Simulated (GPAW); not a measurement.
# Core-hole calculation of the K K edge in KPF6 (R-3)

Aim: the near-edge shape at the K K edge of KPF6 (R-3), and what the core hole does to it.

Main program and level: GPAW 26.7.0; X-ray absorption from dipole matrix elements to empty bands, plane-wave PAW LDA.

**1. The structure**

The structure is trigonal, space group R-3 (No. 148). The conventional cell has a = 7.119 Å, b = 7.119 Å, c = 6.983 Å, α = 90.00°, β = 90.00°, γ = 120.00°. K has 12 F at 2.82 to 2.87 Å nearest. Nearest to P lie 6 F at 1.62 Å. Nearest to F lie 1 P at 1.62 Å and 2 K at 2.82 to 2.87 Å. Farther neighbours and most contacts between anions are not listed.

As a file:

```cif
data_structure
_symmetry_space_group_name_H-M 'R-3:H'
_symmetry_Int_Tables_number 148
_cell_length_a 7.1185
_cell_length_b 7.1185
_cell_length_c 6.9828
_cell_angle_alpha 90.000
_cell_angle_beta 90.000
_cell_angle_gamma 120.000
_cell_volume 306.44
loop_
_atom_site_label
_atom_site_type_symbol
_atom_site_symmetry_multiplicity
_atom_site_Wyckoff_symbol
_atom_site_fract_x
_atom_site_fract_y
_atom_site_fract_z
_atom_site_occupancy
K1 K 3 b 0.00000 0.00000 0.50000 1
P1 P 3 a 0.00000 0.00000 0.00000 1
F1 F 18 f 0.45466 0.20464 0.46815 1
```

**2. The field without a hole**

A plain self-consistent run shows whether there is a gap, which decides the set-up of the core-hole run.

The input, scf.py:

```python
import numpy as np
from ase import Atoms
from ase.parallel import parprint, paropen
from gpaw import GPAW, PW, FermiDirac, Mixer, MixerDif, setup_paths
from gpaw.test import gen
setup_paths.insert(0, '.')
gen('K', name='nch1s', xcname='LDA', corehole=(1, 0, 0), write_xml=True)
from gpaw.mpi import world
world.barrier()

atoms = Atoms('KPF6',
    cell=[[3.55926063, 2.05494008, 2.32759476],
     [-3.55926063, 2.05494008, 2.32759476],
     [0, -4.10988016, 2.32759476]],
    scaled_positions=[[0.5, 0.5, 0.5],
     [0, 0, 0],
     [0.92280948, 0.21812741, 0.26350852],
     [0.73649148, 0.07719052, 0.78187259],
     [0.78187259, 0.73649148, 0.07719052],
     [0.07719052, 0.78187259, 0.73649148],
     [0.21812741, 0.26350852, 0.92280948],
     [0.26350852, 0.92280948, 0.21812741]],
    pbc=True)
atoms.calc = calc = GPAW(legacy_gpaw=True, mode=PW(500, force_complex_dtype=True), xc='LDA', setups={0: 'nch1s'},
    kpts={'size': (6, 6, 6), 'gamma': True}, occupations=FermiDirac(0.05),
    charge=0, mixer=Mixer(0.1, 5, 50), maxiter=150,
    convergence={'density': 0.0001, 'eigenstates': 1e-6}, txt='scf.txt')
energy = atoms.get_potential_energy() + calc.get_reference_energy()
ef = calc.get_fermi_level()
out = dict(energy=energy, fermi=ef, forces=atoms.get_forces().tolist())
parprint(f'all-electron energy {energy:.4f} eV, Fermi level {ef:.4f} eV')
ev = np.array([[calc.get_eigenvalues(k, s) for k in range(len(calc.get_ibz_k_points()))] for s in range(calc.get_number_of_spins())])
out['homo'], out['lumo'], out['counts'] = ev[ev < ef].max(), ev[ev > ef].min(), sorted(set((ev < ef).sum((0, 2)).tolist()))
out['filled'] = (ev[:, 0] < ef).sum(1).tolist()
import json
with paropen('out.json', 'w') as f:
    json.dump(out, f)
```

Started as:

```
$ OMP_NUM_THREADS=1 mpirun -n 4 gpaw python scf.py
```

Numbers of over 12 decimals in the logs are rounded to 6 here.

The program printed:

```text
Input parameters:
  convergence: {density: 0.0001,
                eigenstates: 1e-06}
  kpts: {gamma: True,
         size: (6, 6, 6)}
  maxiter: 150
  mixer: {backend: pulay,
          beta: 0.1,
          method: separate,
          nmaxold: 5,
          weight: 50}
  mode: {ecut: 500.0,
         force_complex_dtype: True,
         name: pw}
  occupations: {fixmagmom: False,
                name: fermi-dirac,
                width: 0.05}
  setups: {0: nch1s}

Initialize ...

[... PAW data sets ...]

Reference energy: -41807.028546  # eV

Spin-paired calculation

[... convergence settings ...]
Symmetries present (total): 2
  [... symmetry matrices ...]

216 k-points: 6 x 6 x 6 Monkhorst-Pack grid + [1/12,1/12,1/12]
112 k-points in the irreducible part of the Brillouin zone
       k-points in crystal coordinates                weights
   0:     0.00000000    0.00000000    0.00000000          1/216
   1:     0.00000000    0.00000000    0.16666667          2/216
   2:     0.00000000    0.00000000    0.33333333          2/216
   3:     0.00000000    0.00000000    0.50000000          1/216
   4:     0.00000000    0.16666667   -0.33333333          2/216
   5:     0.00000000    0.16666667   -0.16666667          2/216
   6:     0.00000000    0.16666667    0.00000000          2/216
   7:     0.00000000    0.16666667    0.16666667          2/216
   8:     0.00000000    0.16666667    0.33333333          2/216
   9:     0.00000000    0.16666667    0.50000000          2/216
          ...
 111:     0.50000000    0.50000000    0.50000000          1/216

Wave functions: Plane wave expansion
  Cutoff energy: 500.000 eV
  Number of coefficients (min, max): 2567, 2619
  Pulay-stress correction: 0.000000 eV/Ang^3 (de/decut=0.000000)
  Using FFTW library
  Wavefunction extrapolation:
    Improved wavefunction reuse through dual PAW basis

Occupation numbers: Fermi-Dirac:
  width: 0.0500  # eV

Eigensolver
   Davidson(niter=2)

Densities:
  Coarse grid: 25*25*25 grid
  Fine grid: 50*50*50 grid
  Total Charge: 0.000000

Density mixing:
  Method: separate
  Backend: pulay
  Linear mixing parameter: 0.1
  old densities: 5
  Width of damping distribution: 1.1
  Damping of long wavelength oscillations: 50

[... Hamiltonian set-up ...]
Number of atoms: 8
Number of atomic orbitals: 33
Number of bands in calculation: 33
Number of valence electrons: 56
Bands to converge: occupied

... initialized

Initializing position-dependent things.

Density initialized from atomic densities
Creating initial wave functions:
  33 bands from LCAO basis set

                 F
          F           F
        F      K    F

             F

               P

Atomic positions and initial magnetic moments

Positions:
   0 K      0.000000    0.000000    3.491392    ( 0.0000,  0.0000,  0.0000)
   1 P      0.000000    0.000000    0.000000    ( 0.0000,  0.0000,  0.0000)
   2 F      2.508147    1.261569    3.268980    ( 0.0000,  0.0000,  0.0000)
   3 F      2.346624   -1.541335    3.713805    ( 0.0000,  0.0000,  0.0000)
   4 F      0.161523    2.802903    3.713805    ( 0.0000,  0.0000,  0.0000)
   5 F     -2.508147   -1.261569    3.713805    ( 0.0000,  0.0000,  0.0000)
   6 F     -0.161523   -2.802903    3.268980    ( 0.0000,  0.0000,  0.0000)
   7 F     -2.346624    1.541335    3.268980    ( 0.0000,  0.0000,  0.0000)

Unit cell:
           periodic     x           y           z      points  spacing
  1. axis:    yes    3.559261    2.054940    2.327595    25     0.1849
  2. axis:    yes   -3.559261    2.054940    2.327595    25     0.1849
  3. axis:    yes    0.000000   -4.109880    2.327595    25     0.1849

  Lengths:   4.723221   4.723221   4.723221
  Angles:   97.800536  97.800536  97.800536

Effective grid spacing dv^(1/3) = 0.1870

iter:   1   -45.479065
iter:   2   -44.379687   -1.35  -1.17
iter:   3   -43.137369   -0.71  -1.27
iter:   4   -43.389665   -1.36  -1.59
iter:   5   -43.126081   -1.40  -1.77
iter:   6   -43.127808   -3.95  -2.81
iter:   7   -43.131215c  -3.47  -2.82
iter:   8   -43.126689c  -2.93  -2.63
iter:   9   -43.126574c  -5.19  -3.23
iter:  10   -43.126341c  -4.20  -3.27
iter:  11   -43.126309c  -5.42  -3.59
iter:  12   -43.126286c  -5.73  -3.79
iter:  13   -43.126285c  -6.17c -4.15c

Converged after 13 iterations.

Dipole moment: (0.000000, -0.000000, -0.000000) |e|*Ang

Energy contributions relative to reference atoms: (reference = -41807.028546)

Kinetic:        +35.301884
Potential:      -30.012867
External:        +0.000000
XC:             -49.032930
Entropy (-ST):   -0.000000
Local:           +0.617629
SIC:             +0.000000
--------------------------
Free energy:    -43.126285
Extrapolated:   -43.126285

Showing only first 2 kpts
 Kpt  Band  Eigenvalues  Occupancy
  0    26     -1.29006    2.00000
  0    27     -0.77676    2.00000
  0    28      6.49740    0.00000
  0    29     10.17753    0.00000

  1    26     -1.22913    2.00000
  1    27     -0.81311    2.00000
  1    28      6.80984    0.00000
  1    29     10.17061    0.00000

Fermi level: 2.04767

Gap: 7.274 eV
Transition (v -> c):
  (s=0, k=0, n=27, [0.00, 0.00, 0.00]) -> (s=0, k=0, n=28, [0.00, 0.00, 0.00])
No difference between direct/indirect transitions

Forces in eV/Ang:
  0 K     0.00000    0.00000    0.00000
  1 P     0.00000    0.00000    0.00000
  2 F    -0.13851   -0.10104    0.14285
  3 F    -0.15690    0.06955   -0.14322
  4 F     0.01809   -0.17054   -0.14278
  5 F     0.13851    0.10104   -0.14285
  6 F    -0.01809    0.17054    0.14278
  7 F     0.15690   -0.06955    0.14322
Scalar-relativistic atomic LDA calculation for K (Potassium, Z=19)
Core hole in 1s state (1s occupation: 2.0)
600 radial gridpoints.
|------------------------------------------------|
|------------------------------------------------|
[... the atom generator's iteration count ...]

Energy contributions:
-------------------------
Kinetic:     +603.629459
XC:           -31.781403
Potential:  -1172.356607
-------------------------
Total:       -600.508551

state      eigenvalue         ekin         rmax
-----------------------------------------------
1s^2.0 :  -129.023652   173.465960        0.053
2s^2.0 :   -12.943555    28.374506        0.319
2p^6.0 :   -10.290743    27.445434        0.263
3s^2.0 :    -1.292727     5.171372        1.076
3p^6.0 :    -0.692304     4.089400        1.153
4s^1.0 :    -0.089213     0.396780        4.027
-----------------------------------------------
(units: Bohr and Hartree)

Generating PAW setup
Kinetic energy of the core from tauc = 570.654399
Cutoffs:
rc(s)=2.120
rc(p)=2.090
rc(d)=1.770
rc(vbar)=2.070
rc(comp)=2.090
rc(nct)=2.120

Kinetic energy of the core states: 568.353535
Charge: 0.0
Core electrons: 10.0
Valence electrons: 9.0
Pseudo-core charge: 0.000523
Shape function alpha=2.289
Pseudo-electron charge 7.262086
state    eigenvalue         norm
--------------------------------
3s(2) :    -1.292727     0.968078
4s(1) :    -0.089213     0.996153
3p(6) :    -0.692304     0.721542
*p    :     0.307696
*d    :     0.000000
--------------------------------

Diagonalizing with gridspacing h=0.050

state   all-electron     PAW
-------------------------------
3s:      -1.292727    -1.293301
3p:      -0.692304    -0.693571
*d:                    0.006385
*f:                    0.053587
-------------------------------
all-electron energy -41850.1548 eV, Fermi level 2.0477 eV
```

Elapsed: 33 s, on 4 MPI ranks of Intel Xeon Platinum 8488C (Sapphire Rapids), shared host; peak memory 0.26 GiB; 2.2 min of CPU time.

The mesh shows a gap of 7.27 eV, so the hole is first treated in a charged cell, without the excited electron.

**3. Spectrum without a core hole, K atom 1**

Without a hole the spectrum is the empty density of states of the right symmetry on the absorber, weighted by matrix elements. It needs only the small cell and serves as the baseline. The data set with a hole of occupation 0 only carries the core orbital.

The absorber has 6 F at 2.82 Å and 6 F at 2.87 Å (distorted cuboctahedral, site symmetry -3).

The input, xas.py:

```python
import numpy as np
from ase import Atoms
from ase.parallel import parprint, paropen
from gpaw import GPAW, PW, FermiDirac, Mixer, MixerDif, setup_paths
from gpaw.test import gen
setup_paths.insert(0, '.')
gen('K', name='nch1s', xcname='LDA', corehole=(1, 0, 0), write_xml=True)
from gpaw.mpi import world
world.barrier()

atoms = Atoms('KPF6',
    cell=[[3.55926063, 2.05494008, 2.32759476],
     [-3.55926063, 2.05494008, 2.32759476],
     [0, -4.10988016, 2.32759476]],
    scaled_positions=[[0.5, 0.5, 0.5],
     [0, 0, 0],
     [0.92280948, 0.21812741, 0.26350852],
     [0.73649148, 0.07719052, 0.78187259],
     [0.78187259, 0.73649148, 0.07719052],
     [0.07719052, 0.78187259, 0.73649148],
     [0.21812741, 0.26350852, 0.92280948],
     [0.26350852, 0.92280948, 0.21812741]],
    pbc=True)
atoms.calc = calc = GPAW(legacy_gpaw=True, mode=PW(500, force_complex_dtype=True), xc='LDA', setups={0: 'nch1s'},
    kpts={'size': (6, 6, 6), 'gamma': True}, occupations=FermiDirac(0.02),
    charge=0, mixer=Mixer(0.1, 5, 50), maxiter=150,
    convergence={'density': 0.0001, 'eigenstates': 1e-6}, txt='scf.txt')
energy = atoms.get_potential_energy() + calc.get_reference_energy()
ef = calc.get_fermi_level()
out = dict(energy=energy, fermi=ef, forces=atoms.get_forces().tolist())
parprint(f'all-electron energy {energy:.4f} eV, Fermi level {ef:.4f} eV')
ev = np.array([[calc.get_eigenvalues(k, s) for k in range(len(calc.get_ibz_k_points()))] for s in range(calc.get_number_of_spins())])
out['homo'], out['lumo'], out['counts'] = ev[ev < ef].max(), ev[ev > ef].min(), sorted(set((ev < ef).sum((0, 2)).tolist()))
out['filled'] = (ev[:, 0] < ef).sum(1).tolist()

from ase.units import Ha
from gpaw.xas import dipole_matrix_elements
nb = int(calc.get_number_of_electrons() / 2) + 64
top, nb = nb, nb + 8 + nb // 12
nscf = calc.fixed_density(kpts={'size': (5, 5, 5), 'gamma': True}, nbands=nb,
    convergence={'bands': top, 'eigenstates': 5e-3}, maxiter=60, txt='nscf.txt')
cell = atoms.cell.array
ops = [cell.T @ U.T @ np.linalg.inv(cell.T) for U in nscf.wfs.kd.symmetry.op_scc]
filled = [28]  # bands filled in the ground state, by spin
E = np.arange(-25, 34, 0.1)
fwhm = np.interp(E, [4, 25], [0.9, 3.5])
Y, X, zero, highest = 0, 0, 1e9, 1e9
for spin in range(nscf.get_number_of_spins()):
    wfs = nscf.wfs
    mine = wfs.bd.get_slice()  # this rank's bands
    A = dipole_matrix_elements(wfs.setups[0])
    eps = np.zeros((wfs.kd.nibzkpts, nb))
    d = np.zeros((3, A.shape[1], wfs.kd.nibzkpts, nb), complex)
    for kpt in wfs.kpt_u:
        if kpt.s == spin and 0 in kpt.P_ani:
            eps[kpt.k, mine] = kpt.eps_n * Ha
            d[:, :, kpt.k, mine] = (kpt.weight * wfs.nspins / 2) ** 0.5 * np.inner(A, kpt.P_ani[0])
    world.sum(eps)
    world.sum(d)
    T = np.einsum('amkn,bmkn->abkn', d, d.conj()).real
    T = sum(np.einsum('ai,ijkn,bj->abkn', R, T, R) for R in ops) / len(ops)
    empty = np.ones_like(eps, bool) & (np.arange(nb) >= filled[spin])
    zero, highest = min(zero, eps[empty].min()), min(highest, eps[:, top - 1].min())
    lines = [(eps, T, empty)] if spin == 0 else lines + [(eps, T, empty)]
for eps, T, empty in lines:
    f = np.einsum('aakn->akn', T).reshape(3, -1)
    x = eps.ravel() - zero
    w = np.interp(x, E, fwhm) / 2.35482
    g = np.exp(-0.5 * ((E[:, None] - x) / w) ** 2) / (w * (2 * np.pi) ** 0.5)
    Y = Y + (f * empty.ravel()) @ g.T
    X = X + (f * ~empty.ravel()) @ g.T
out.update(E=E.round(2).tolist(), xas=Y.tolist(), xes=X.tolist(), zero=zero, valid=highest - zero, nk=len(eps), nb=nb)
for i in range(0, len(E), 10):
    parprint(f'{E[i]:7.2f}', *(f'{v:10.3e}' for v in Y[:, i]))
import json
with paropen('out.json', 'w') as f:
    json.dump(out, f)
```

Started as:

```
$ OMP_NUM_THREADS=1 mpirun -n 4 gpaw python xas.py
```

The program printed:

```text
Input parameters:
  convergence: {density: 0.0001,
                eigenstates: 1e-06}
  kpts: {gamma: True,
         size: (6, 6, 6)}
  maxiter: 150
  mixer: {backend: pulay,
          beta: 0.1,
          method: separate,
          nmaxold: 5,
          weight: 50}
  mode: {ecut: 500.0,
         force_complex_dtype: True,
         name: pw}
  occupations: {fixmagmom: False,
                name: fermi-dirac,
[...]
*p    :     0.307696
*d    :     0.000000
--------------------------------

Diagonalizing with gridspacing h=0.050

state   all-electron     PAW
-------------------------------
3s:      -1.292727    -1.293301
3p:      -0.692304    -0.693571
*d:                    0.006385
*f:                    0.053587
-------------------------------
all-electron energy -41850.1548 eV, Fermi level 2.0477 eV
[...]
32.00  1.188e-06  1.188e-06  1.818e-06
  33.00  1.204e-06  1.204e-06  1.756e-06
[key lines of the parts left out:]
Converged after 13 iterations.
Dipole moment: (0.000000, -0.000000, -0.000000) |e|*Ang
Free energy:    -43.126285
Fermi level: 2.04767
```

It took 63 s on 4 MPI ranks; peak memory 0.42 GiB.

The K K spectrum, K atom 1, no core hole (energy from the lowest empty level; intensity scaled to a mean of 1 over the first 20 eV; polarised curves are means over the symmetry-equivalent atoms):

```
E (eV)  isotropic  ε ⊥ c  ε ∥ c
  -2.0       0.00   0.00   0.00
  -1.5       0.00   0.00   0.00
  -1.0       0.00   0.00   0.00
  -0.5       0.00   0.00   0.00
   0.0       0.01   0.01   0.01
   0.5       0.04   0.05   0.03
   1.0       0.11   0.13   0.08
   1.5       0.23   0.26   0.17
   2.0       0.18   0.19   0.16
   2.5       0.05   0.06   0.05
   3.0       0.10   0.12   0.05
   3.5       0.36   0.47   0.15
   4.0       0.82   1.00   0.46
   4.5       1.05   1.12   0.93
   5.0       0.90   0.88   0.93
   5.5       0.84   0.82   0.87
   6.0       1.22   1.17   1.33
   6.5       1.55   1.36   1.94
   7.0       1.80   1.51   2.38
   7.5       2.08   1.95   2.35
   8.0       2.17   2.30   1.93
   8.5       1.92   2.11   1.55
   9.0       1.73   1.76   1.67
   9.5       1.91   1.69   2.36
  10.0       2.05   1.64   2.87
  10.5       1.78   1.41   2.53
  11.0       1.35   1.17   1.71
  11.5       1.10   1.09   1.12
  12.0       1.07   1.12   0.98
  12.5       1.14   1.20   1.04
  13.0       1.21   1.26   1.11
  13.5       1.23   1.30   1.09
  14.0       1.19   1.28   1.00
  14.5       1.08   1.18   0.89
  15.0       0.97   1.06   0.78
  15.5       0.87   0.96   0.69
  16.0       0.82   0.91   0.62
  16.5       0.78   0.90   0.55
  17.0       0.75   0.88   0.49
  17.5       0.70   0.84   0.42
  18.0       0.66   0.80   0.37
  18.5       0.61   0.75   0.34
  19.0       0.58   0.70   0.34
  19.5       0.55   0.64   0.36
  20.0       0.53   0.60   0.39
  20.5       0.50   0.56   0.40
  21.0       0.49   0.52   0.41
  21.5       0.47   0.50   0.40
  22.0       0.46   0.49   0.40
  22.5       0.46   0.49   0.40
  23.0       0.48   0.51   0.42
  23.5       0.51   0.54   0.46
  24.0       0.57   0.59   0.52
  24.5       0.63   0.65   0.60
  25.0       0.71   0.71   0.70
  25.5       0.79   0.78   0.80
  26.0       0.87   0.85   0.91
  26.5       0.95   0.92   1.00
  27.0       1.02   0.99   1.08
  27.5       1.09   1.05   1.15
  28.0       1.14   1.11   1.20
  28.5       1.18   1.15   1.25
  29.0       1.21   1.17   1.29
  29.5       1.23   1.16   1.35
  30.0       1.23   1.14   1.41
  30.5       1.22   1.10   1.48
  31.0       1.22   1.06   1.54
  31.5       1.22   1.04   1.57
  32.0       1.22   1.03   1.58
```

Main maxima below 30 eV (height): 1.6 eV (0.24), 4.5 eV (1.05), 7.9 eV (2.19), 9.9 eV (2.05) and 13.4 eV (1.23). A K edge sees empty p states on the absorber.

The same matrix elements for filled bands give the K K emission of K atom 1 (ground-state approximation; energy from the lowest empty level, largest value 1):

```
E (eV)  emission
-24.00      0.00
-23.25      0.00
-22.50      0.00
-21.75      0.00
-21.00      0.00
-20.25      0.00
-19.50      0.00
-18.75      0.00
-18.00      0.00
-17.25      0.02
-16.50      0.67
-15.75      0.63
-15.00      0.05
-14.25      0.00
-13.50      0.00
-12.75      0.01
-12.00      0.00
-11.25      0.01
-10.50      0.01
 -9.75      0.00
 -9.00      0.01
 -8.25      0.00
 -7.50      0.00
 -6.75      0.00
 -6.00      0.00
 -5.25      0.00
 -4.50      0.00
 -3.75      0.00
 -3.00      0.00
 -2.25      0.00
 -1.50      0.00
 -0.75      0.00
  0.00      0.00
  0.75      0.00
  1.50      0.00
  2.25      0.00
  3.00      0.00
```

Emission maxima: -16.2 eV (1.00).

(Part 1 of 3 ends here.)

[Banner, clock and machine lines of the logs are left out without a mark of their own.]

[Logs are printed without paths, hosts, clocks, repeated set-up lines and the standing remarks that a program may print on its own settings, such as how far it seeks lower states.]

[Hosts, paths, dates, database ids (printed as entryN), source tags and the programs' standing remarks are cut or masked in the printed files.]

[Lists of maxima count a maximum above −3 eV only where it reaches 4 % of the highest in the window and stands out from its surroundings by 2 % of it (1.5 % where it reaches 55 %); shoulders and weaker maxima are passed over, and of the rest the first, up to two pre-edge ones and the few strongest are named.]
